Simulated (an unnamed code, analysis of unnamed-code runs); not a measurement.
Entries from a set of simulations; values are calculated unless marked as measured.

### MgH2 (Pbcn), nudged elastic band: V_H hop (2.6 Å) (q = +1)

The cell holds 191 atoms: 64 Mg and 127 H. Cell: a = 14.567 Å, b = 13.265 Å, c = 14.018 Å, α = 64.5°, β = 55.3°, γ = 60.3°. It derives from MgH2 (space group Pbcn). Nearest the centre at fractional (0.590, 0.285, 0.464): H118 at 1.17 Å, Mg97 at 1.71 Å, H34 at 2.15 Å, H111 at 2.17 Å, Mg101 at 2.43 Å, H140 at 2.52 Å, Mg126 at 2.54 Å, H115 at 2.56 Å. The cell carries charge +1.

```yaml
method: plane-wave PAW DFT, PBEsol; relaxation of all atoms of a defect supercell at fixed charge in a uniform background (and 2 further levels or steps)
program: unnamed code
settings_of_one_run: cutoff 420 eV, 1×1×1 k-mesh, hop length ideal 2.64225 Å, PAW set soft 2
cost: 4 runs, 21 s in all on 1 × NVIDIA GB200 with 32 threads of Arm Neoverse V2, shared host (the runs of this entry)
notes: The cell carries charge +1 in a uniform background. One k-point samples the zone, so gaps and level spacings can miss the band edges.
barrier_forward: 0.34 eV
barrier_backward: 0.34 eV
end_less_start: 0.00 eV
hop_length: 2.34 Å
band_iterations_as_the_log_counts_them: 6
```

The top of the band lies 0.34 eV above the start and 0.34 eV above the end, which are alike in energy and neighbours. For hydrogen, zero-point energy and tunnelling change the rate much, so no rate follows from this barrier alone.

**A hop of O in TiO2 (I4_1/amd), charge +2**

The cell holds 47 atoms: 16 Ti and 31 O. Its edges and angles: a = 7.538 Å, b = 7.538 Å, c = 9.558 Å, α = 90.0°, β = 90.0°, γ = 90.0°. It derives from TiO2 (space group I4_1/amd). Nearest the centre at fractional (0.375, 0.250, 0.375): O12 at 0.98 Å, Ti27 at 1.67 Å, Ti2 at 1.72 Å, O30 at 2.56 Å, O42 at 2.56 Å, O10 at 2.69 Å, O22 at 2.69 Å, O5 at 2.76 Å. The cell carries charge +2.

```yaml
method: plane-wave PAW DFT, PBEsol; relaxation of all atoms of a defect supercell at fixed charge in a uniform background (and 1 further level or step)
program: unnamed code
settings_of_one_run: cutoff 420 eV, 1×1×1 k-mesh, hop length ideal 2.45473 Å, PAW set soft 2
cost: 3 runs, 14 s in all on 1 × NVIDIA GB200 with 32 threads of Arm Neoverse V2, shared host (the runs of this entry)
notes: The cell carries charge +2 in a uniform background. One k-point samples the zone, so gaps and level spacings can miss the band edges. Limits: one k-point off the zone centre stands for the whole zone; periodic copies of the defect are only 7.5 Å apart.
barrier_forward: 0.12 eV
barrier_backward: 0.12 eV
end_less_start: 0.00 eV
hop_length: 2.02 Å
band_iterations_as_the_log_counts_them: 11
```

The top of the band lies 0.12 eV above the start and 0.12 eV above the end. With an assumed prefactor of 1e13 per second it gives one hop a second along this one path at about 50 K; whether such hops link up through the crystal wasn't checked.

## Migration in BaLiF3 (Pm-3m): H turning about F, charge +1

The cell holds 136 atoms: 27 Ba, 27 Li, 81 F and 1 H. Its edges and angles: a = 11.876 Å, b = 11.876 Å, c = 11.876 Å, α = 90.0°, β = 90.0°, γ = 90.0°. It derives from BaLiF3 (space group Pm-3m). Nearest the centre at fractional (0.609, 0.529, 0.529): F113 at 0.66 Å, H136 at 0.80 Å, Li67 at 1.70 Å, F85 at 1.86 Å, F74 at 2.10 Å, Ba131 at 2.63 Å, F69 at 2.66 Å, F70 at 2.72 Å. The cell carries charge +1.

```yaml
method: plane-wave PAW DFT, PBEsol; relaxation of all atoms of a defect supercell at fixed charge in a uniform background (and 2 further levels or steps)
program: unnamed code
settings_of_one_run: cutoff 420 eV, 1×1×1 k-mesh, hop length ideal 0.97263 Å, PAW set soft 2
cost: 4 runs, 38 s in all on 1 × NVIDIA GB200 with 32 threads of Arm Neoverse V2, shared host (the runs of this entry)
notes: The cell carries charge +1 in a uniform background. One k-point samples the zone, so gaps and level spacings can miss the band edges. Keep in mind: one k-point off the zone centre stands for the whole zone; spin–orbit coupling, which can matter with heavy atoms, is left out.
barrier_forward: 0.43 eV
barrier_backward: 0.43 eV
end_less_start: 0.00 eV
hop_length: 1.46 Å
band_iterations_as_the_log_counts_them: 7
```

The top of the band lies 0.43 eV above the start and 0.43 eV above the end, which are alike in energy and neighbours. For hydrogen, zero-point energy and tunnelling change the rate much, so no rate follows from this barrier alone.

### A hop of H in MgH2 (P4_2/mnm), charge +1

The cell holds 71 atoms: 24 Mg and 47 H. Cell: a = 8.954 Å, b = 8.954 Å, c = 9.023 Å, α = 90.0°, β = 90.0°, γ = 90.0°. It derives from MgH2 (space group P4_2/mnm). Nearest the centre at fractional (0.375, 0.723, 0.583): H32 at 1.29 Å, Mg25 at 1.57 Å, H34 at 2.16 Å, Mg67 at 2.42 Å, H33 at 2.46 Å, H27 at 2.48 Å, H65 at 2.56 Å, Mg30 at 2.73 Å. The cell carries charge +1.

```yaml
method: plane-wave PAW DFT, PBEsol; relaxation of all atoms of a defect supercell at fixed charge in a uniform background (and 2 further levels or steps)
program: unnamed code
settings_of_one_run: cutoff 420 eV, 1×1×1 k-mesh, hop length ideal 2.74044 Å, PAW set soft 2
cost: 4 runs, 12 s in all on 1 × NVIDIA GB200 with 32 threads of Arm Neoverse V2, shared host (the runs of this entry)
notes: The cell carries charge +1 in a uniform background. One k-point samples the zone, so gaps and level spacings can miss the band edges.
barrier_forward: 0.37 eV
barrier_backward: 0.36 eV
end_less_start: 0.01 eV
hop_length: 2.55 Å
band_iterations_as_the_log_counts_them: 6
```

The top of the band lies 0.37 eV above the start and 0.36 eV above the end. For hydrogen, zero-point energy and tunnelling change the rate much, so no rate follows from this barrier alone.

### A hop of O in AlBO3 (R-3c), charge +2

The cell holds 79 atoms: 16 Al, 16 B and 47 O. Cell: a = 10.516 Å, b = 10.516 Å, c = 10.516 Å, α = 50.4°, β = 50.4°, γ = 50.4°. It derives from AlBO3 (space group R-3c). Nearest the centre at fractional (0.548, 0.375, 0.452): O16 at 1.29 Å, Al70 at 1.61 Å, O49 at 2.15 Å, Al42 at 2.23 Å, O30 at 2.24 Å, O48 at 2.27 Å, B4 at 2.39 Å, O56 at 2.40 Å. The cell carries charge +2.

```yaml
method: plane-wave PAW DFT, PBEsol; relaxation of all atoms of a defect supercell at fixed charge in a uniform background (and 1 further level or step)
program: unnamed code
settings_of_one_run: cutoff 420 eV, 1×1×1 k-mesh, hop length ideal 2.68757 Å, PAW set soft 2
cost: 3 runs, 46 s in all on 1 × NVIDIA GB200 with 32 threads of Arm Neoverse V2, shared host (the runs of this entry)
notes: The cell carries charge +2 in a uniform background. One k-point samples the zone, so gaps and level spacings can miss the band edges.
barrier_forward: 3.11 eV (in doubt, see below)
barrier_backward: 3.11 eV
end_less_start: 0.00 eV
hop_length: 2.55 Å
band_iterations_as_the_log_counts_them: 27
```

The top of the band lies 3.11 eV above the start and 3.11 eV above the end. In at least one step between neighbouring images a covalent bond changes partner or an atom goes far. The images sample such a step coarsely, so the top may lie higher.

[Logs are printed without paths, hosts, clocks, repeated set-up lines and the standing remarks that a program may print on its own settings, such as how far it seeks lower states.]

[Hosts, paths, dates, database ids (printed as entryN), source tags and the programs' standing remarks are cut or masked in the printed files.]
